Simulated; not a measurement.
# An electron started on one V atom in VClO (Pmmn)

Aim: find out whether an added electron stays on one V atom in VClO (Pmmn) by distorting the lattice there, how its energy compares with the band edge, and how the answer depends on the level of theory. The model is a cell of 48 host atoms.

Method: plane-wave PAW DFT, PBEsol+U; relaxation of all atoms of a supercell at fixed charge in a uniform background; PAW set soft_1.

## Step 1: The starting structure

The cell holds 48 atoms: 16 V, 16 Cl and 16 O. Its edges and angles: a = 10.077 Å, b = 10.077 Å, c = 8.349 Å, α = 90.0°, β = 90.0°, γ = 82.7°. It derives from VClO (space group Pmmn). Nearest the centre at fractional (0.375, 0.625, 0.110): V14 at 0.00 Å, O24 at 2.10 Å, O47 at 2.10 Å, O22 at 2.21 Å, O45 at 2.21 Å, Cl20 at 2.38 Å, Cl43 at 2.38 Å, V15 at 3.12 Å. The cell carries charge −1.

Screening for the image-charge correction: ε∞ = (4.61, 3.97, 3.24), ε0 = (9.13, 9.05, 3.93), computed on the host (DFPT, PBEsol+U).

The cell's shortest repeat is 8.3 Å.

The centre named in tables marks the trial (one V atom), and distances without another origin count from it. The distances above are those of the displaced start. The host is magnetic; its moments were started antiferromagnetic in the unit cell, high spin, and no other order was tried. Moments below are changes from the cell without the carrier.

## Step 2: Relaxation with the electron, PBEsol+U (4 eV)

A Hubbard term on the orbitals that would hold the carrier penalises fractional filling; its size is not known beforehand, so several values are tried from the same distorted start. U acts on V d 4.0 eV, through orthogonalised atomic orbitals. A carrier doesn't trap itself from the perfect lattice, where equivalent sites compete, so the atoms around the trial site start displaced and the site's starting moment is changed by the carrier's spin. The total moment is locked to the host's, changed by one carrier.

Input file qm1_M1_trap.U4relax/input.yaml:

```yaml
crystal:
  lattice:
    - [6.65694836, 7.56533007, 0.0]
    - [-6.65694836, 7.56533007, 0.0]
    - [0.0, 0.0, 8.3486129]
  atoms:
    - { symbol: V, position: [0.125, 0.375, 0.109837], spin: 2.0 }
    - { symbol: V, position: [0.375, 0.125, 0.109837], spin: 2.0 }
    - { symbol: V, position: [0.125, 0.125, 0.890163], spin: -2.0 }
    - { symbol: V, position: [0.375, 0.375, 0.890163], spin: -2.0 }
    - { symbol: Cl, position: [0.0, 0.25, 0.686395] }
    - { symbol: Cl, position: [0.25, 0.0, 0.686395] }
    - { symbol: Cl, position: [0.0, 0.0, 0.313605] }
    - { symbol: Cl, position: [0.25, 0.25, 0.313605] }
    - { symbol: O, position: [0.0, 0.0, 0.959243] }
    - { symbol: O, position: [0.25, 0.25, 0.959243] }
    - { symbol: O, position: [0.0, 0.25, 0.040757] }
    - { symbol: O, position: [0.25, 0.0, 0.040757] }
    - { symbol: V, position: [0.125, 0.875, 0.109837], spin: 2.0 }
    - { symbol: V, position: [0.375, 0.625, 0.109837], spin: 3.0 }
    - { symbol: V, position: [0.125, 0.625, 0.890163], spin: -2.0 }
    - { symbol: V, position: [0.375, 0.875, 0.890163], spin: -2.0 }
    - { symbol: Cl, position: [0.0, 0.75, 0.686395] }
    - { symbol: Cl, position: [0.25, 0.5, 0.686395] }
    - { symbol: Cl, position: [0.0, 0.5, 0.313605] }
    - { symbol: Cl, position: [0.25, 0.75, 0.313605] }
    - { symbol: O, position: [0.0, 0.5, 0.959243] }
    - { symbol: O, position: [0.242865, 0.757135, 0.950499] }
    - { symbol: O, position: [0.0, 0.75, 0.040757] }
    - { symbol: O, position: [0.2424, 0.4924, 0.036565] }
    - { symbol: V, position: [0.625, 0.375, 0.109837], spin: 2.0 }
    - { symbol: V, position: [0.875, 0.125, 0.109837], spin: 2.0 }
    - { symbol: V, position: [0.625, 0.125, 0.890163], spin: -2.0 }
    - { symbol: V, position: [0.875, 0.375, 0.890163], spin: -2.0 }
    - { symbol: Cl, position: [0.5, 0.25, 0.686395] }
    - { symbol: Cl, position: [0.75, 0.0, 0.686395] }
    - { symbol: Cl, position: [0.5, 0.0, 0.313605] }
    - { symbol: Cl, position: [0.75, 0.25, 0.313605] }
    - { symbol: O, position: [0.5, 0.0, 0.959243] }
    - { symbol: O, position: [0.75, 0.25, 0.959243] }
    - { symbol: O, position: [0.5, 0.25, 0.040757] }
    - { symbol: O, position: [0.75, 0.0, 0.040757] }
    - { symbol: V, position: [0.625, 0.875, 0.109837], spin: 2.0 }
    - { symbol: V, position: [0.875, 0.625, 0.109837], spin: 2.0 }
    - { symbol: V, position: [0.625, 0.625, 0.890163], spin: -2.0 }
    - { symbol: V, position: [0.875, 0.875, 0.890163], spin: -2.0 }
    - { symbol: Cl, position: [0.5, 0.75, 0.686395] }
    - { symbol: Cl, position: [0.75, 0.5, 0.686395] }
    - { symbol: Cl, position: [0.5, 0.5, 0.313605] }
    - { symbol: Cl, position: [0.75, 0.75, 0.313605] }
    - { symbol: O, position: [0.507135, 0.492865, 0.950499] }
    - { symbol: O, position: [0.75, 0.75, 0.959243] }
    - { symbol: O, position: [0.5076, 0.7576, 0.036565] }
    - { symbol: O, position: [0.75, 0.5, 0.040757] }
  host:
    repeats: [2, 2, 1]
    atoms:
      - { symbol: V, position: [0.25, 0.75, 0.109837], spin: 2.0 }
      - { symbol: V, position: [0.75, 0.25, 0.109837], spin: 2.0 }
      # ... 10 more atoms of the perfect host
total_charge: -1
basis:
  ecutwfc: 420
  xc_grid: 2
hamiltonian:
  xc: pbesol
  hubbard:
    sites: [{ species: V, l: d, u_eff: 4.0 }]
    projectors: ortho-atomic
  pseudopotentials: { kind: paw, paw: { folder: soft_1 }, xc_functional: pbe }
kpoints:
  mp_grid: { grid: [1, 1, 1] }
magnetization:
  spin_polarized: true
  initial_magnetization: 1
  spin_locking: { lock_magnetization: hard }
scf:
  occupations: { method: fixed }
  max_iter: 60
output:
  forces: true
  charged_corrections:
    epsilon: [4.61, 3.97, 3.24]
    static_epsilon: [9.13, 9.05, 3.93]
    defect_position: [0.375, 0.625, 0.109837]
relax:
  f_tol: 0.025
  max_steps: 60
  random_displacement: { amplitude: 0.02, seed: 5425 }
checkpoint:
  write: "../qm1_M1_trap.U4relax.run"
  compress: false
  write_wavefunctions: true
  write_every: 100000
```

Launch:

```bash
$ dft run input.yaml --threads 4 --pin off --max-ram 9420MiB --backend cpu --events-out ev --progress --plain --runs-dir out
```

Numbers of over 12 decimals in the logs are rounded to 6 here.

Log:

```text
[... repeated set-up lines and file paths are left out, and long positions are rounded to six places ...]
Engine: dft, aarch64-unknown-linux-gnu
Pseudopotentials: kind: paw
Pseudopotential: V, paw, valence charge 13, recommended cutoff 420 eV (normal), soft_1/V.paw
Pseudopotential: Cl, paw, valence charge 7, recommended cutoff 420 eV (normal), soft_1/Cl.paw
Pseudopotential: O, paw, valence charge 6, recommended cutoff 420 eV (normal), soft_1/O.paw
Functional definition: PBEsol
  exchange = pbesol_x
  correlation = pbesol_c
Crystal: 48 atoms, lattice volume = 840.906 Å³
Basis set: ecut = 420 eV, 16437 PW (Γ), exchange–correlation on 144×144×120 points (8 copies of the dense FFT grid, shifted against one another)
Bands: 257, of which v1, the nominal top of the filled ones, is band 209 counted from 1 (208 counted from 0)
Symmetry: 1 space group operations
k-points: 1
Non-local potential: V, projectors of the file, l = 0: 3, l = 1: 2, l = 2: 3, l = 3: 1
Non-local potential: Cl, projectors of the file, l = 0: 2, l = 1: 2, l = 2: 1
Non-local potential: O, projectors of the file, l = 0: 2, l = 1: 2, l = 2: 1
PAW form: soft (Blöchl's): semilocal exchange-correlation on the pseudo side does not see the compensation charge
PAW frozen core: V, regenerated for the run's functional, and the local potential with it (the file was generated under x = pbe(κ = 0.804, μ = 0.219515), c = pbe(β = 0.066725))
PAW frozen core: Cl, regenerated for the run's functional, and the local potential with it (the file was generated under x = pbe(κ = 0.804, μ = 0.219515), c = pbe(β = 0.066725))
PAW frozen core: O, regenerated for the run's functional, and the local potential with it (the file was generated under x = pbe(κ = 0.804, μ = 0.219515), c = pbe(β = 0.066725))
PAW one-centre angular grid: V, 590 points (default); XC on 64 Gauss nodes
PAW one-centre angular grid: Cl, 110 points (default); XC on 64 Gauss nodes
PAW one-centre angular grid: O, 110 points (default); XC on 64 Gauss nodes
Initial density: superposition of atomic densities (chi_scale 0.1, normalization cell, long waves kept (reshape's long-wave potential 0.61 eV rms))
Starting moments: Σ|m| = 33 μB on 16 of 48 sites
Initial wavefunctions: pseudopotential atomic-orbital guess
Functional: x = pbesol(κ = 0.804, μ = 0.123457), c = pbesol(β = 0.046)
SCF iter   1: F=—  HF=-72147.919173 eV  |F-HF|=—  |Δ(HF+E_count)|=         —  Δρ=1.05e-1 (↑1.04e-1 ↓1.05e-1)  dr2=8.43e2  dr2_m=1.68e1  M=1.000 μB ∫|m|=59.219 μB  β_m=0.30  ethr=3.10e-3  ⟨swp⟩=5.0  Hψ=1626  notcnv=0  defer=86
preconditioner: auto → Resta (q_TF=auto, 2.427 Å⁻¹)  ε∞=8.9  [insulator: Δε(μ)=0.099 eV  Ē_g=7.726 eV  n_scr=198 (ndim 8)  ℏωp=21.8 eV  f_vac=0.126  ε∞_Penn≈8.9]
spin=Collinear: Resta preconditioning applied to the charge; magnetization (m = ρ↑ − ρ↓) channel mixes plain (no charge-response kernel on spin).
SCF iter   2: F=—  HF=-72099.282986 eV  |F-HF|=—  |Δ(HF+E_count)|=    4.86e1  Δρ=3.60e-2 (↑3.60e-2 ↓3.59e-2)  dr2=2.59e1  dr2_m=4.65e0  M=1.000 μB ∫|m|=38.576 μB  β_m=0.29  ethr=3.10e-3  ⟨swp⟩=3.0  Hψ=1160  notcnv=0  defer=86
SCF iter   3: F=—  HF=-72100.667187 eV  |F-HF|=—  |Δ(HF+E_count)|=    1.38e0  Δρ=2.69e-2 (↑2.69e-2 ↓2.40e-2)  dr2=1.41e1  dr2_m=2.54e0  M=1.000 μB ∫|m|=38.881 μB  β_m=0.57  ethr=3.10e-3  ⟨swp⟩=2.5  Hψ=933  notcnv=0  defer=84
SCF iter   4: F=—  HF=-72107.346253 eV  |F-HF|=—  |Δ(HF+E_count)|=    6.68e0  Δρ=2.97e-2 (↑2.97e-2 ↓1.95e-2)  dr2=1.87e1  dr2_m=2.24e0  M=1.000 μB ∫|m|=37.836 μB  β_m=0.61  ethr=3.10e-3  ⟨swp⟩=2.0  Hψ=965  notcnv=0  defer=85
SCF iter   5: F=—  HF=-72111.277634 eV  |F-HF|=—  |Δ(HF+E_count)|=    3.93e0  Δρ=1.78e-2 (↑1.78e-2 ↓1.28e-2)  dr2=6.77e0  dr2_m=7.04e-1  M=1.000 μB ∫|m|=35.762 μB  β_m=0.56  ethr=3.10e-3  ⟨swp⟩=2.0  Hψ=925  notcnv=0  defer=88
SCF iter   6: F=—  HF=-72111.131774 eV  |F-HF|=—  |Δ(HF+E_count)|=   1.46e-1  Δρ=6.63e-3 (↑6.63e-3 ↓5.95e-3)  dr2=9.67e-1  dr2_m=1.65e-1  M=1.000 μB ∫|m|=35.127 μB  β_m=0.73  ethr=1.62e-3  ⟨swp⟩=2.0  Hψ=837  notcnv=0  defer=89
SCF iter   7: F=—  HF=-72111.507026 eV  |F-HF|=—  |Δ(HF+E_count)|=   3.75e-1  Δρ=3.38e-3 (↑3.38e-3 ↓2.94e-3)  dr2=3.31e-1  dr2_m=2.90e-2  M=1.000 μB ∫|m|=34.698 μB  β_m=0.79  ethr=2.32e-4  ⟨swp⟩=3.0  Hψ=805  notcnv=0  defer=92
SCF iter   8: F=—  HF=-72111.582713 eV  |F-HF|=—  |Δ(HF+E_count)|=   7.57e-2  Δρ=1.90e-3 (↑1.90e-3 ↓1.76e-3)  dr2=1.07e-1  dr2_m=3.99e-3  M=1.000 μB ∫|m|=34.414 μB  β_m=0.75  ethr=7.95e-5  ⟨swp⟩=3.0  Hψ=788  notcnv=0  defer=93
SCF iter   9: F=—  HF=-72111.582670 eV  |F-HF|=—  |Δ(HF+E_count)|=   4.29e-5  Δρ=9.46e-4 (↑9.46e-4 ↓9.37e-4)  dr2=2.75e-2  dr2_m=2.31e-3  M=1.000 μB ∫|m|=34.359 μB  β_m=0.86  ethr=2.57e-5  ⟨swp⟩=2.5  Hψ=859  notcnv=0  defer=93
SCF iter  10: F=—  HF=-72111.592007 eV  |F-HF|=—  |Δ(HF+E_count)|=   9.34e-3  Δρ=6.19e-4 (↑6.19e-4 ↓5.24e-4)  dr2=8.51e-3  dr2_m=7.17e-4  M=1.000 μB ∫|m|=34.354 μB  β_m=0.83  ethr=6.61e-6  ⟨swp⟩=3.0  Hψ=840  notcnv=0  defer=93
SCF iter  11: F=—  HF=-72111.596007 eV  |F-HF|=—  |Δ(HF+E_count)|=   4.00e-3  Δρ=4.05e-4 (↑3.00e-4 ↓4.05e-4)  dr2=2.18e-3  dr2_m=4.11e-4  M=1.000 μB ∫|m|=34.346 μB  β_m=0.92  ethr=2.04e-6  ⟨swp⟩=2.0  Hψ=921  notcnv=0  defer=93
SCF iter  12: F=—  HF=-72111.599389 eV  |F-HF|=—  |Δ(HF+E_count)|=   3.38e-3  Δρ=3.39e-4 (↑2.38e-4 ↓3.39e-4)  dr2=1.35e-3  dr2_m=2.38e-4  M=1.000 μB ∫|m|=34.356 μB  β_m=0.96  ethr=5.24e-7  ⟨swp⟩=2.0  Hψ=844  notcnv=0  defer=93
SCF iter  13: F=—  HF=-72111.603101 eV  |F-HF|=—  |Δ(HF+E_count)|=   3.71e-3  Δρ=2.86e-4 (↑1.61e-4 ↓2.86e-4)  dr2=8.10e-4  dr2_m=1.61e-4  M=1.000 μB ∫|m|=34.359 μB  β_m=0.98  ethr=3.25e-7  ⟨swp⟩=3.0  Hψ=859  notcnv=0  defer=93
SCF iter  14: F=—  HF=-72111.605542 eV  |F-HF|=—  |Δ(HF+E_count)|=   2.44e-3  Δρ=2.40e-4 (↑1.17e-4 ↓2.40e-4)  dr2=4.50e-4  dr2_m=1.12e-4  M=1.000 μB ∫|m|=34.361 μB  β_m=0.42  ethr=1.94e-7  ⟨swp⟩=2.5  Hψ=851  notcnv=0  defer=93
SCF iter  15: F=—  HF=-72111.607174 eV  |F-HF|=—  |Δ(HF+E_count)|=   1.63e-3  Δρ=2.00e-4 (↑7.92e-5 ↓2.00e-4)  dr2=2.11e-4  dr2_m=8.90e-5  M=1.000 μB ∫|m|=34.365 μB  β_m=0.34  ethr=1.08e-7  ⟨swp⟩=2.5  Hψ=855  notcnv=0  defer=93
SCF iter  16: F=—  HF=-72111.609537 eV  |F-HF|=—  |Δ(HF+E_count)|=   2.36e-3  Δρ=1.54e-4 (↑5.82e-5 ↓1.54e-4)  dr2=1.38e-4  dr2_m=5.29e-5  M=1.000 μB ∫|m|=34.364 μB  β_m=0.76  ethr=5.06e-8  ⟨swp⟩=3.5  Hψ=1060  notcnv=0  defer=93
SCF iter  17: F=—  HF=-72111.611992 eV  |F-HF|=—  |Δ(HF+E_count)|=   2.46e-3  Δρ=9.03e-5 (↑4.86e-5 ↓9.03e-5)  dr2=8.89e-5  dr2_m=1.55e-5  M=1.000 μB ∫|m|=34.361 μB  β_m=0.97  ethr=3.31e-8  ⟨swp⟩=4.5  Hψ=1301  notcnv=0  defer=93
[...]
SCF iter   3: F=—  HF=-72111.845498 eV  |F-HF|=—  |Δ(HF+E_count)|=   1.30e-4  Δρ=2.72e-5 (↑2.72e-5 ↓2.68e-5)  dr2=1.57e-5  dr2_m=9.67e-7  M=1.000 μB ∫|m|=34.378 μB  β_m=0.61  ethr=4.19e-8  ⟨swp⟩=2.0  Hψ=847  notcnv=0  defer=84
SCF iter   4: F=—  HF=-72111.846881 eV  |F-HF|=—  |Δ(HF+E_count)|=   1.38e-3  Δρ=1.21e-5 (↑1.21e-5 ↓1.16e-5)  dr2=2.17e-6  dr2_m=3.77e-7  M=1.000 μB ∫|m|=34.378 μB  β_m=0.80  ethr=3.75e-9  ⟨swp⟩=2.0  Hψ=719  notcnv=0  defer=84
SCF iter   5: F=—  HF=-72111.846884 eV  |F-HF|=—  |Δ(HF+E_count)|=   3.22e-6  Δρ=8.61e-6 (↑8.31e-6 ↓8.61e-6)  dr2=1.09e-6  dr2_m=1.97e-7  M=1.000 μB ∫|m|=34.378 μB  β_m=0.90  ethr=5.22e-10  ⟨swp⟩=2.5  Hψ=835  notcnv=0  defer=84
SCF iter   6: F=—  HF=-72111.846887 eV  |F-HF|=—  |Δ(HF+E_count)|=   2.46e-6  Δρ=6.27e-6 (↑6.18e-6 ↓6.27e-6)  dr2=5.15e-7  dr2_m=1.09e-7  M=1.000 μB ∫|m|=34.378 μB  β_m=0.95  ethr=2.61e-10  ⟨swp⟩=3.0  Hψ=934  notcnv=0  defer=84
SCF iter   7: F=—  HF=-72111.846888 eV  |F-HF|=—  |Δ(HF+E_count)|=   1.12e-6  Δρ=5.39e-6 (↑5.16e-6 ↓5.39e-6)  dr2=3.42e-7  dr2_m=8.05e-8  M=1.000 μB ∫|m|=34.378 μB  β_m=0.98  ethr=1.23e-10  ⟨swp⟩=2.5  Hψ=841  notcnv=0  defer=84
SCF iter   8: F=—  HF=-72111.846890 eV  |F-HF|=—  |Δ(HF+E_count)|=   1.87e-6  Δρ=4.68e-6 (↑4.01e-6 ↓4.68e-6)  dr2=2.54e-7  dr2_m=5.05e-8  M=1.000 μB ∫|m|=34.378 μB  β_m=0.99  ethr=8.21e-11  ⟨swp⟩=3.5  Hψ=1048  notcnv=0  defer=84
SCF iter   9: F=—  HF=-72111.846891 eV  |F-HF|=—  |Δ(HF+E_count)|=   1.15e-6  Δρ=3.87e-6 (↑3.31e-6 ↓3.87e-6)  dr2=1.71e-7  dr2_m=3.62e-8  M=1.000 μB ∫|m|=34.378 μB  β_m=0.99  ethr=6.09e-11  ⟨swp⟩=3.0  Hψ=1045  notcnv=0  defer=84
SCF iter  10: F=—  HF=-72111.846893 eV  |F-HF|=—  |Δ(HF+E_count)|=   1.66e-6  Δρ=3.21e-6 (↑3.15e-6 ↓3.21e-6)  dr2=2.21e-7  dr2_m=1.64e-8  M=1.000 μB ∫|m|=34.378 μB  β_m=0.98  ethr=4.11e-11  ⟨swp⟩=3.0  Hψ=1072  notcnv=0  defer=84
SCF iter  11: F=—  HF=-72111.846893 eV  |F-HF|=—  |Δ(HF+E_count)|=   5.94e-7  Δρ=2.50e-6 (↑2.50e-6 ↓2.43e-6)  dr2=1.45e-7  dr2_m=6.52e-9  M=1.000 μB ∫|m|=34.378 μB  β_m=0.90  ethr=4.11e-11  ⟨swp⟩=3.0  Hψ=1069  notcnv=0  defer=84
SCF iter  12: F=-72111.846893 eV  HF=-72111.846893 eV  |F-HF|=1.11e-9  |Δ(HF+E_count)|=   8.90e-8  Δρ=1.14e-6 (↑1.14e-6 ↓1.03e-6)  dr2=1.90e-8  dr2_m=3.00e-9  M=1.000 μB ∫|m|=34.378 μB  ethr=2.40e-11  ⟨swp⟩=4.5  Hψ=1562  notcnv=0
SCF 6 converged in 12 iterations: F = -72111.846893 eV  dr2 = 1.90e-8
relax step   6: F+E_penalty+E_count = -72111.84689333 eV  Δ(F+E_penalty+E_count) = -3.850e-4 eV  max|allowed force component| = 9.114e-3 eV/Å  Δτ_max = 0.0051 Å  (12 SCF iters, accepted)
NSCF: frozen V_eff on 1 k-points
the band table was solved once a step of the walk had ended and its energy, with any forces and stress, was formed, with the checks that follow a solve (1803 applications of the Hamiltonian). They found nothing against the state; [...]
SCF converged after 12 iterations
Stability checked in part: among states of this total moment the steps that led to this state did not find it unstable. No probe was made; neither looks for a lower state of another moment (fixed_total_moment; see scf.lower_state_search)
Magnetization: 1.0000 μB (209.0000 up, 208.0000 down)
Absolute magnetization: 34.4518 μB (∫|ρ↑−ρ↓|, with the PAW one-centre terms)
Spin contamination: 16.1500 ħ² per cell (⟨S²⟩ above its minimum at these occupations)
Per-site moments (μB) at R_I (Å): [(1.515945, 0.790161), (1.523068, 0.812850), (-1.518302, 0.809332), [... 45 left out ...]
Free energy (F): -72111.846893 eV
Harris-Foulkes:  -72111.846893 eV  (|F-HF|=1.11e-9)
Internal energy: -72111.846893 eV  (E = F + TS)
E sigma→0 (E₀):  -72111.846893 eV
Fermi energy:    6.245711 (↑ 6.245711, ↓ 5.294644) eV
--- Per-component energies (eV) ---
  E_band       = -5088.546807
  E_kinetic    = 9855.123103
  E_local      = -58869.801566  (includes V_loc(G=0)·N_el)
  E_nonlocal   = 2670.777189
  E_hartree    = 25512.307340
  E_xc         = -4652.342858
  E_vxc        = -5617.163729  (∫ρ·V_xc dr)
  E_hubbard    = 32.489261  (on-site DFT+U / exact-exchange correction)
  E_vhub       = -39.776335  (the Hubbard potential's part of the band-sum identity)
  E_paw        = -30359.284644  (= ΣΔE_a)
  E_vpaw       = -4112.353229  (= ΣTr[D̂ρ^β])
  E_aug_tail   = 0.030317  (compensation charges beyond the density's cutoff)
  E_ewald      = -16305.359425
  E_core_change = 4.214391  (= ΣΔE_core)
  E_smearing   = -0.000000  (= −TS)
  E_closure    = -0.000000  (closes the sum)
  E_deformation_potential = -13.125492  (in the stress; not in F)
  Σ components = -72111.846893   (vs F -72111.846893, Δ=0.00e0)
--- Forces (eV/Å), atoms counted from 1 ---
  atom   1  V      0.00118082     0.00911407     0.00064458
  atom   2  V      0.00333187     0.00439368     0.00082002
  [... 1 atom left out ...]
  atom   4  V     -0.00233651    -0.00586482     0.00332603
  [... 9 atoms left out ...]
  atom  14  V      0.00376125     0.00408412     0.00278330
  atom  15  V      0.00547449     0.00239775     0.00321235
  atom  16  V      0.00199820     0.00688140     0.00431859
  [... 3 atoms left out ...]
  atom  20  Cl     0.00447337    -0.00208962    -0.00033877
  [... 1 atom left out ...]
  atom  22  O     -0.00166655    -0.00371456    -0.00586769
  [... 1 atom left out ...]
  atom  24  O      0.00085527    -0.00576821    -0.00088815
  [... 18 atoms left out ...]
  atom  43  Cl    -0.00112953    -0.00000217    -0.00001422
  [... 1 atom left out ...]
  atom  45  O     -0.00098518     0.00369378     0.00056582
  [... 1 atom left out ...]
  atom  47  O     -0.00095827     0.00184511     0.00484262
  [... 1 atom left out ...]
  max |Σ_I F_I| component: 8.32e-6 eV/Å
--- Charged-cell corrections in eV (Makov–Payne, q = -1.000 e, ε = [9.130, 9.050, 3.930]) ---
  F (periodic)     = -72111.846893  (uncorrected; the corrections below are reported, never added to it)
  E_corr1          = +0.309081  (monopole, q²α_M/2ε̄L, of the cell on which ε is isotropic)
  F Makov-Payne    = -72111.537812  (F + E_corr1; no measured alignment; for a localised charge, not one spread in a band: unchecked)
  no potential alignment in this run, which stands beside a crystal: run the host's input off dft write-host-input, and read the two finished runs by dft place-levels (neither reads a slab, a wire or a sheet, whose cell leaves a vacuum)
--- Band table (eV) ---
  k-point 0 ↑: bands = ["-59.4035", "-59.4035", "-59.3884", "-59.2907", [... 249 left out ...] "10.0854", "10.1113", "10.1135", "10.1900"]
  k-point 0 ↓: bands = ["-59.4344", "-59.4337", "-59.4320", "-59.4318", [... 249 left out ...] "10.2022", "10.2105", "10.2395", "10.2447"]
Occupation matrices written to <dir>
--- The result so far, ahead of a search for a lower minimum behind the relaxation; the run's own can be another ---
--- Relaxed structure (6 steps of the walk, 5 accepted, 0 SCFs on fresh bases) ---
  F+E_penalty+E_count = -72111.84689333 eV   max|allowed force component| = 9.114e-3 eV/Å
  atoms:
    - { symbol: V, position: [0.124509, 0.374568, 0.110369] }
    - { symbol: V, position: [0.375064, 0.125120, 0.108885] }
    [... 1 atom left out ...]
    - { symbol: V, position: [0.374446, 0.376671, 0.892035] }
    [... 9 atoms left out ...]
    - { symbol: V, position: [0.375090, 0.625167, 0.114510] }
    - { symbol: V, position: [0.126628, 0.624474, 0.891979] }
    - { symbol: V, position: [0.375779, 0.873600, 0.891948] }
    [... 3 atoms left out ...]
    - { symbol: Cl, position: [0.243433, 0.757148, 0.318189] }
    [... 1 atom left out ...]
    - { symbol: O, position: [0.246939, 0.753346, 0.954783] }
    [... 1 atom left out ...]
    - { symbol: O, position: [0.244472, 0.494499, 0.036967] }
    [... 18 atoms left out ...]
    - { symbol: Cl, position: [0.506928, 0.493349, 0.318107] }
    [... 1 atom left out ...]
    - { symbol: O, position: [0.503337, 0.496923, 0.954605] }
    [... 1 atom left out ...]
    - { symbol: O, position: [0.505793, 0.755779, 0.036855] }
    [... 49 atoms left out ...]
```

Run time: 2.5 min. Hardware: 4 threads of Arm Neoverse V1, shared host; peak memory 1.6 GiB.

Step by step:

| step | energy less that of the first step (eV) | largest force component (eV/Å) |
| --- | --- | --- |
| 1 | 0.0000 | 0.8839 |
| 2 | -0.1893 | 0.2957 |
| 3 | 0.2850 | 1.8969 |
| 4 | -0.2312 | 0.0751 |
| 5 | -0.2341 | 0.0277 |
| 6 | -0.2345 | 0.0091 |

Relaxation step 3 was tried and not accepted.

The atoms that moved most (Å, from the sites as typed, ahead of the random displacement, the mean shift of all atoms taken out):

| atom | dx | dy | dz | length |
| --- | --- | --- | --- | --- |
| Cl20 | -0.091 | 0.002 | 0.037 | 0.098 |
| Cl43 | 0.091 | 0.000 | 0.036 | 0.098 |
| O22 | 0.053 | 0.000 | 0.035 | 0.063 |
| O45 | -0.052 | 0.000 | 0.033 | 0.062 |
| V14 | 0.000 | 0.000 | 0.038 | 0.038 |
| O24 | 0.000 | 0.030 | 0.002 | 0.030 |
| O47 | 0.000 | -0.029 | 0.001 | 0.030 |
| Cl32 | 0.025 | 0.000 | -0.011 | 0.028 |

The moves above count from the input, in which the atoms at the trial site were already displaced.

Neighbours of the ideal centre at the end:

| atom | distance (Å) |
| --- | --- |
| V14 | 0.039 |
| O24 | 2.066 |
| O47 | 2.071 |
| O22 | 2.142 |
| O45 | 2.143 |
| Cl43 | 2.470 |
| Cl20 | 2.471 |
| V4 | 3.094 |
| V15 | 3.095 |
| V16 | 3.097 |
| V39 | 3.097 |

Largest changes of the moments: 0.62 μB on V14, 0.02 μB on V4 and 0.02 μB on V16. The sizes of all changes add to about 0.8 μB, shared by 1.9 atoms in effect, 84 % of it within 3.2 Å of the largest: the carrier is localised at or next to the trial site.

(Part 1 of 3 ends here.)

[Logs are printed without paths, hosts, clocks, repeated set-up lines and the standing remarks that a program may print on its own settings, such as how far it seeks lower states.]

[Hosts, paths, dates, database ids (printed as entryN), source tags and the programs' standing remarks are cut or masked in the printed files.]

[For some hosts the program warned that the k-mesh of the response run may be too coarse for force constants and the static dielectric constant; such warnings are not shown here.]
